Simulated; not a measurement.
# Ga2SeO (model structure): what the settings do to the optical spectrum

How far do the settings move the optical read-outs of Ga2SeO (model structure)? The structure is a model built here, which may or may not match a known phase.

Method: DFT, PBE, plane-wave PAW, default files, scalar-relativistic, independent-particle optical response without local fields.

**1. Starting point**

The cell holds 4 atoms: 1 Se, 2 Ga and 1 O. Cell: a = 3.448 Å, b = 3.448 Å, c = 32.521 Å, α = 90.0°, β = 90.0°, γ = 120.0°. All S replaced by O in a single layer of Ga2SeS. Vacuum lies along c. The height across the vacuum is the one that the program set for its solve, not the one typed.

**2. Relaxation**

Spectra hang on bond lengths, so the cell is first brought to its minimum.

This step: DFT, PBE, plane-wave PAW, default files, scalar-relativistic, relaxation.

The input, input.yaml:

```yaml
crystal:
  lattice:
    - [3.44825111, 0.0, 0.0]
    - [-1.72412556, 2.98627306, 0.0]
    - [0.0, 0.0, 20.71316188]
  atoms:
    - { symbol: Se, position: [0.0, 0.0, 0.39474257] }
    - { symbol: Ga, position: [0.66666667, 0.33333333, 0.55916283] }
    - { symbol: Ga, position: [0.66666667, 0.33333333, 0.44870689] }
    - { symbol: O, position: [0.0, 0.0, 0.60525743] }
  periodic: [true, true, false]
kpoints:
  mp_grid: { grid: [9, 9, 1] }
scf:
  occupations: { method: fermi_dirac, width: 0.05 }
hamiltonian:
  xc: pbe
  pseudopotentials: { kind: paw }
output:
  forces: true
  stress: true
relax:
  f_tol: 0.02
  max_steps: 50
  cell: {}
```

Launch:

```bash
dft run input.yaml --threads 4 --pin off --max-ram 8192MiB --backend cpu --events-out ev --progress --plain --runs-dir out
```

Numbers of over 12 decimals in the logs are rounded to 6 here.

The log of the run:

```text
[...]
cell:  # Å, volume = 337.6600 Å³
    - [3.462530, 2.8987048103359404e-9, 0]
    - [-1.731265, 2.998639, 0]
    - [0, 0, 32.520857]
  atoms:
    - { symbol: Se, position: [-2.775557561562891e-17, -5.551115123125783e-17, 0.246833] }
    - { symbol: Ga, position: [0.666667, 0.333333, 0.364141] }
    - { symbol: Ga, position: [0.666667, 0.333333, 0.287660] }
    - { symbol: O, position: [-2.7755575615628914e-17, -5.551115123125783e-17, 0.380217] }
[key lines of the parts left out:]
SCF converged after 9 iterations
Free energy (F): -13603.294443 eV
Fermi energy:    -4.781779 eV
P = ½ c Tr σ = 0.0342 N/m
```

It took 13 s on 4 threads of Intel Xeon Platinum 8488C (Sapphire Rapids), shared host; peak memory 0.7 GiB; 44 s of CPU time.

With the open boundary the program solves in a cell lengthened to 32.5 Å along the normal; volumes below are of that cell.

Step by step:

| step | energy less that of the first step (eV) | largest force component (eV/Å) | volume (Å³) |
| --- | --- | --- | --- |
| 1 | 0.0000 | 4.4941 | 334.88 |
| 2 | -0.9691 | 0.8673 | 340.96 |
| 3 | -1.0082 | 0.1734 | 337.01 |
| 4 | -1.0098 | 0.0293 | 337.41 |
| 5 | -1.0098 | 0.0018 | 337.66 |
| 6* | -1.0107 | 0.0018 | 337.66 |

Relaxation steps marked * repeat the geometry before them on a plane-wave basis chosen anew for their cell, so energy and pressure can jump there.

The run keeps the 6 symmetry operations that it works with, so distortions that break them were not tested.

| cell as run | before | after | change |
| --- | --- | --- | --- |
| a (Å) | 3.448 | 3.463 | +0.4 % |
| b (Å) | 3.448 | 3.463 | +0.4 % |

The atoms that moved most (Å, along periodic axes as changes of fractional coordinates times the final cell, across vacuum about the mean position):

| atom | dx | dy | dz | length |
| --- | --- | --- | --- | --- |
| Ga2 | 0.000 | 0.000 | 0.260 | 0.260 |
| O4 | 0.000 | 0.000 | -0.172 | 0.172 |
| Se1 | 0.000 | 0.000 | -0.149 | 0.149 |
| Ga3 | 0.000 | 0.000 | 0.061 | 0.061 |

The relaxed structure:

```xyz
4
Lattice="3.4625 0.0000 0.0000 -1.7313 2.9986 0.0000 0.0000 0.0000 32.5209" Properties=species:S:1:pos:R:3
Se    0.0000    0.0000    8.0272
Ga    1.7313    0.9995   11.8422
Ga    1.7313    0.9995    9.3549
O     0.0000    0.0000   12.3650
```

The relaxation ends with a largest force component of 0.0018 eV/Å.

**3. Spectrum**

With the density converged, the vertical transitions are summed over the zone.

This step: DFT, PBE, plane-wave PAW, default files, scalar-relativistic, independent-particle optical response without local fields.

The input, input.yaml:

```yaml
crystal:
  lattice:
    - [3.4625296374, 2.9e-09, 0.0]
    - [-1.7312648212, 2.9986386259, 0.0]
    - [0.0, 0.0, 32.5208567467]
  atoms:
    - { symbol: Se, position: [0.0, 0.0, 0.2468333217] }
    - { symbol: Ga, position: [0.6666666667, 0.3333333333, 0.3641412791] }
    - { symbol: Ga, position: [0.6666666667, 0.3333333333, 0.2876597779] }
    - { symbol: O, position: [0.0, 0.0, 0.3802166328] }
  periodic: [true, true, false]
kpoints:
  mp_grid: { grid: [9, 9, 1] }
scf:
  occupations: { method: fixed }
hamiltonian:
  xc: pbe
  pseudopotentials: { kind: paw }
output:
  optics:
    e_range: [0, 10]
    de: 0.05
    sigma: 0.15
    nscf_kmesh: { grid: [15, 15, 1] }
    bands: { spectra_wanted_up_to: 10 }
```

The log of the run:

```text
[...]
Crystal: 4 atoms, lattice volume = 337.660 Å³
Basis set: ecut = 420 eV, 6547 PW (Γ)
Bands: 29, of which v1, the nominal top of the filled ones, is band 24 counted from 1 (23 counted from 0)
[...]
k-points: 12 of 81 (time reversal used)
[...]
SCF 1 converged in 14 iterations: F = -13603.294476 eV  dr2 = 4.40e-12
[...]
SCF converged after 14 iterations
Free energy (F): -13603.294476 eV
[...]
Fermi energy:    -4.993892 eV
[...]
(head of the table of spectra)
# eps_inf(xx yy zz) = 2.988222 2.988222 2.470077
# eps_inf_bands = all
# eps_inf_summed_bands(xx yy zz) = 2.957070 2.957070 2.435959
# eps_inf_completed(xx yy zz) = 2.988222 2.988222 2.470077
# k_sum = mesh_cells
# eps2_relative_error = 0.0004
# eps_inf_relative_error = 0.0039
# f_sum_n_eff(xx yy zz) = 14.873958 14.873958 14.313822 of n_electrons = 48.000000
# f_sum_n_eff_momentum_only(xx yy zz) = 14.776740 14.776740 14.195909
# n_bands = 57
# n_bands_set_by = photon_energy
# valid_up_to_ev = 15.608398
# evaluated_top_ev = 65.950000
# all_electron_strengths = true
# band_completion = completed
# lanczos_steps = 9
# wanted_up_to_ev = 10.000000
# change_inside_cells = 0.0003 (estimated)
```

Wall time 35 s (4 threads); peak memory 1.3 GiB; 2.2 min of CPU time.

This step gave:

| Quantity | Value |
| --- | --- |
| static polarisability along x | 5.145 Å |
| onset (0.5 % absorbance, or the direct gap if higher) | 0.4448 eV |
| strongest absorbance peak | 5.688 eV |
| peak absorbance | 22.67 % |
| least direct gap on the mesh | 0.3917 eV |
| bands summed | 57 |
| spectra valid up to | 15.61 eV |
| program's estimate of the k-sum error in Im epsilon | 0.04 % |
| electrons in the f-sum | 14.87 |

The absorbance of the free sheet, E ∥ x or y by photon energy; read off at these points:

| photon energy (eV) | absorbance of the free sheet, E ∥ x or y (%) |
| --- | --- |
| 0.000 | 0 |
| 0.250 | 0.0528 |
| 0.500 | 0.576 |
| 0.750 | 0.307 |
| 1.000 | 0.178 |
| 1.250 | 0.142 |
| 1.500 | 0.130 |
| 1.750 | 0.129 |
| 2.000 | 0.146 |
| 2.250 | 1.29 |
| 2.500 | 3.24 |
| 2.750 | 6.35 |
| 2.900 | 8.12 |
| 3.000 | 7.70 |
| 3.250 | 5.33 |
| 3.500 | 4.12 |
| 3.750 | 7.95 |
| 4.000 | 9.65 |
| 4.250 | 19.0 |
| 4.400 | 21.6 |
| 4.500 | 20.1 |
| 4.750 | 13.4 |
| 5.000 | 11.9 |
| 5.250 | 12.7 |
| 5.500 | 16.3 |
| 5.700 | 22.6 |
| 5.750 | 22.1 |
| 6.000 | 17.6 |
| 6.250 | 14.4 |
| 6.500 | 19.0 |
| 6.750 | 17.5 |
| 7.000 | 16.7 |
| 7.250 | 15.5 |
| 7.500 | 14.8 |
| 7.750 | 10.8 |
| 8.000 | 8.59 |
| 8.250 | 10.3 |
| 8.350 | 11.0 |
| 8.500 | 10.3 |
| 8.750 | 8.88 |
| 9.000 | 8.15 |
| 9.250 | 8.50 |
| 9.500 | 7.29 |
| 9.750 | 7.09 |
| 10.000 | 7.22 |

**4. Spin-orbit coupling**

Does spin-orbit coupling matter here? It needs spinor wave functions, so it costs several times more.

This step: DFT, PBE, plane-wave PAW, default files, with spin-orbit coupling, independent-particle optical response without local fields.

input.yaml: that of step 3 with these lines changed.

```diff
@@ -17,3 +17,6 @@
   xc: pbe
-  pseudopotentials: { kind: paw }
+  pseudopotentials: { kind: paw_fr }
+magnetization:
+  noncollinear: true
+  spin_orbit: true
 output:
```

The log of the run:

```text
[...]
Crystal: 4 atoms, lattice volume = 337.660 Å³
Basis set: ecut = 420 eV, 6547 PW (Γ)
Bands: 58, of which v1, the nominal top of the filled ones, is band 48 counted from 1 (47 counted from 0)
[...]
k-points: 12 of 81 (time reversal used)
[...]
SCF 1 converged in 17 iterations: F = -13603.620993 eV  dr2 = 1.31e-13
[...]
SCF converged after 17 iterations
Magnetization: |M| = 0.0000 μB,  M = (+0.0000, +0.0000, +0.0000) μB
[...]
Free energy (F): -13603.620993 eV
[...]
Fermi energy:    -4.846082 eV
[...]
(head of the table of spectra)
# eps_inf(xx yy zz) = 3.240173 3.240173 2.486633
# eps_inf_bands = all
# eps_inf_summed_bands(xx yy zz) = 3.208738 3.208738 2.452079
# eps_inf_completed(xx yy zz) = 3.240173 3.240173 2.486633
# k_sum = mesh_cells
# eps2_relative_error = 0.0004
# eps_inf_relative_error = 0.0039
# f_sum_n_eff(xx yy zz) = 14.836581 14.836581 14.264680 of n_electrons = 48.000000
# f_sum_n_eff_momentum_only(xx yy zz) = 14.749194 14.749194 14.154935
# n_bands = 113
# n_bands_set_by = photon_energy
# valid_up_to_ev = 15.586544
# evaluated_top_ev = 66.500000
# all_electron_strengths = true
# band_completion = completed
# lanczos_steps = 9
# wanted_up_to_ev = 10.000000
# change_inside_cells = 0.0003 (estimated)
```

It took 5.4 min on 4 threads; peak memory 3.2 GiB.

Read-outs, printed or worked out from the files:

```
static polarisability along x                         : 5.797 Å
onset (0.5 % absorbance, or the direct gap if higher) : 2.151 eV
strongest absorbance peak                             : 5.673 eV
peak absorbance                                       : 22.56 %
least direct gap on the mesh                          : 0.2655 eV
bands summed                                          : 113
spectra valid up to                                   : 15.59 eV
electrons in the f-sum                                : 14.84
```

The runs together. Absorbance of the free sheet against photon energy; read off at these points:

| photon energy (eV) | base run (%) | spin-orbit coupling (%) |
| --- | --- | --- |
| 0.000 | 0 | 0 |
| 0.250 | 0.0528 | 0.206 |
| 0.500 | 0.576 | 0.449 |
| 0.750 | 0.307 | 0.411 |
| 1.000 | 0.178 | 0.251 |
| 1.250 | 0.142 | 0.200 |
| 1.500 | 0.130 | 0.183 |
| 1.750 | 0.129 | 0.182 |
| 2.000 | 0.146 | 0.214 |
| 2.250 | 1.29 | 1.33 |
| 2.500 | 3.24 | 3.29 |
| 2.750 | 6.35 | 6.41 |
| 2.900 | 8.12 | 7.74 |
| 3.000 | 7.70 | 7.44 |
| 3.250 | 5.33 | 5.45 |
| 3.500 | 4.12 | 4.24 |
| 3.750 | 7.95 | 8.18 |
| 4.000 | 9.65 | 9.59 |
| 4.250 | 19.0 | 18.9 |
| 4.400 | 21.6 | 21.0 |
| 4.500 | 20.1 | 20.0 |
| 4.750 | 13.4 | 13.5 |
| 5.000 | 11.9 | 11.9 |
| 5.250 | 12.7 | 12.5 |
| 5.500 | 16.3 | 17.0 |
| 5.650 | 22.4 | 22.4 |
| 5.700 | 22.6 | 22.4 |
| 5.750 | 22.1 | 21.7 |
| 6.000 | 17.6 | 16.9 |
| 6.250 | 14.4 | 15.3 |
| 6.500 | 19.0 | 18.2 |
| 6.750 | 17.5 | 17.6 |
| 7.000 | 16.7 | 16.7 |
| 7.250 | 15.5 | 15.3 |
| 7.500 | 14.8 | 15.0 |
| 7.750 | 10.8 | 10.8 |
| 8.000 | 8.59 | 8.42 |
| 8.250 | 10.3 | 10.4 |
| 8.350 | 11.0 | 11.0 |
| 8.500 | 10.3 | 10.3 |
| 8.750 | 8.88 | 8.94 |
| 9.000 | 8.15 | 8.23 |
| 9.250 | 8.50 | 8.50 |
| 9.500 | 7.29 | 7.34 |
| 9.750 | 7.09 | 7.08 |
| 10.000 | 7.22 | 7.27 |

The static polarisability goes from 5.15 to 5.80 Å, the least direct gap goes from 0.392 to 0.266 eV, the onset goes from 0.445 to 2.15 eV and the strongest peak goes from 5.69 to 5.67 eV, at 9.2 times the base run's time.

**5. Outcome**

```
static polarisability along x                         : 5.15 Å
onset (0.5 % absorbance, or the direct gap if higher) : 0.445 eV
strongest absorbance peak                             : 5.69 eV
peak absorbance                                       : 22.7 %
```

What this shows: The static polarisability moves in “spin-orbit coupling” (+13 %). In the base run the highest peak of the absorbance is 22.7 % of normally incident light, at 5.69 eV (E ∥ x, up to 10 eV). Excitons and phonon-assisted transitions are missing, and so are local fields; PBE gaps are as a rule too small, which pulls the onset down and the polarisability up. In the base run ε includes the program's bounded estimate of what the bands above those summed add. In the base run the cell is 32.5 Å high, and the in-plane polarisability is (ε − 1) times that height over 4π; a run in another cell uses its own height.

[Logs are printed without paths, hosts, clocks, repeated set-up lines and the standing remarks that a program may print on its own settings, such as how far it seeks lower states.]

[Hosts, paths, dates, database ids (printed as entryN), source tags and the programs' standing remarks are cut or masked in the printed files.]
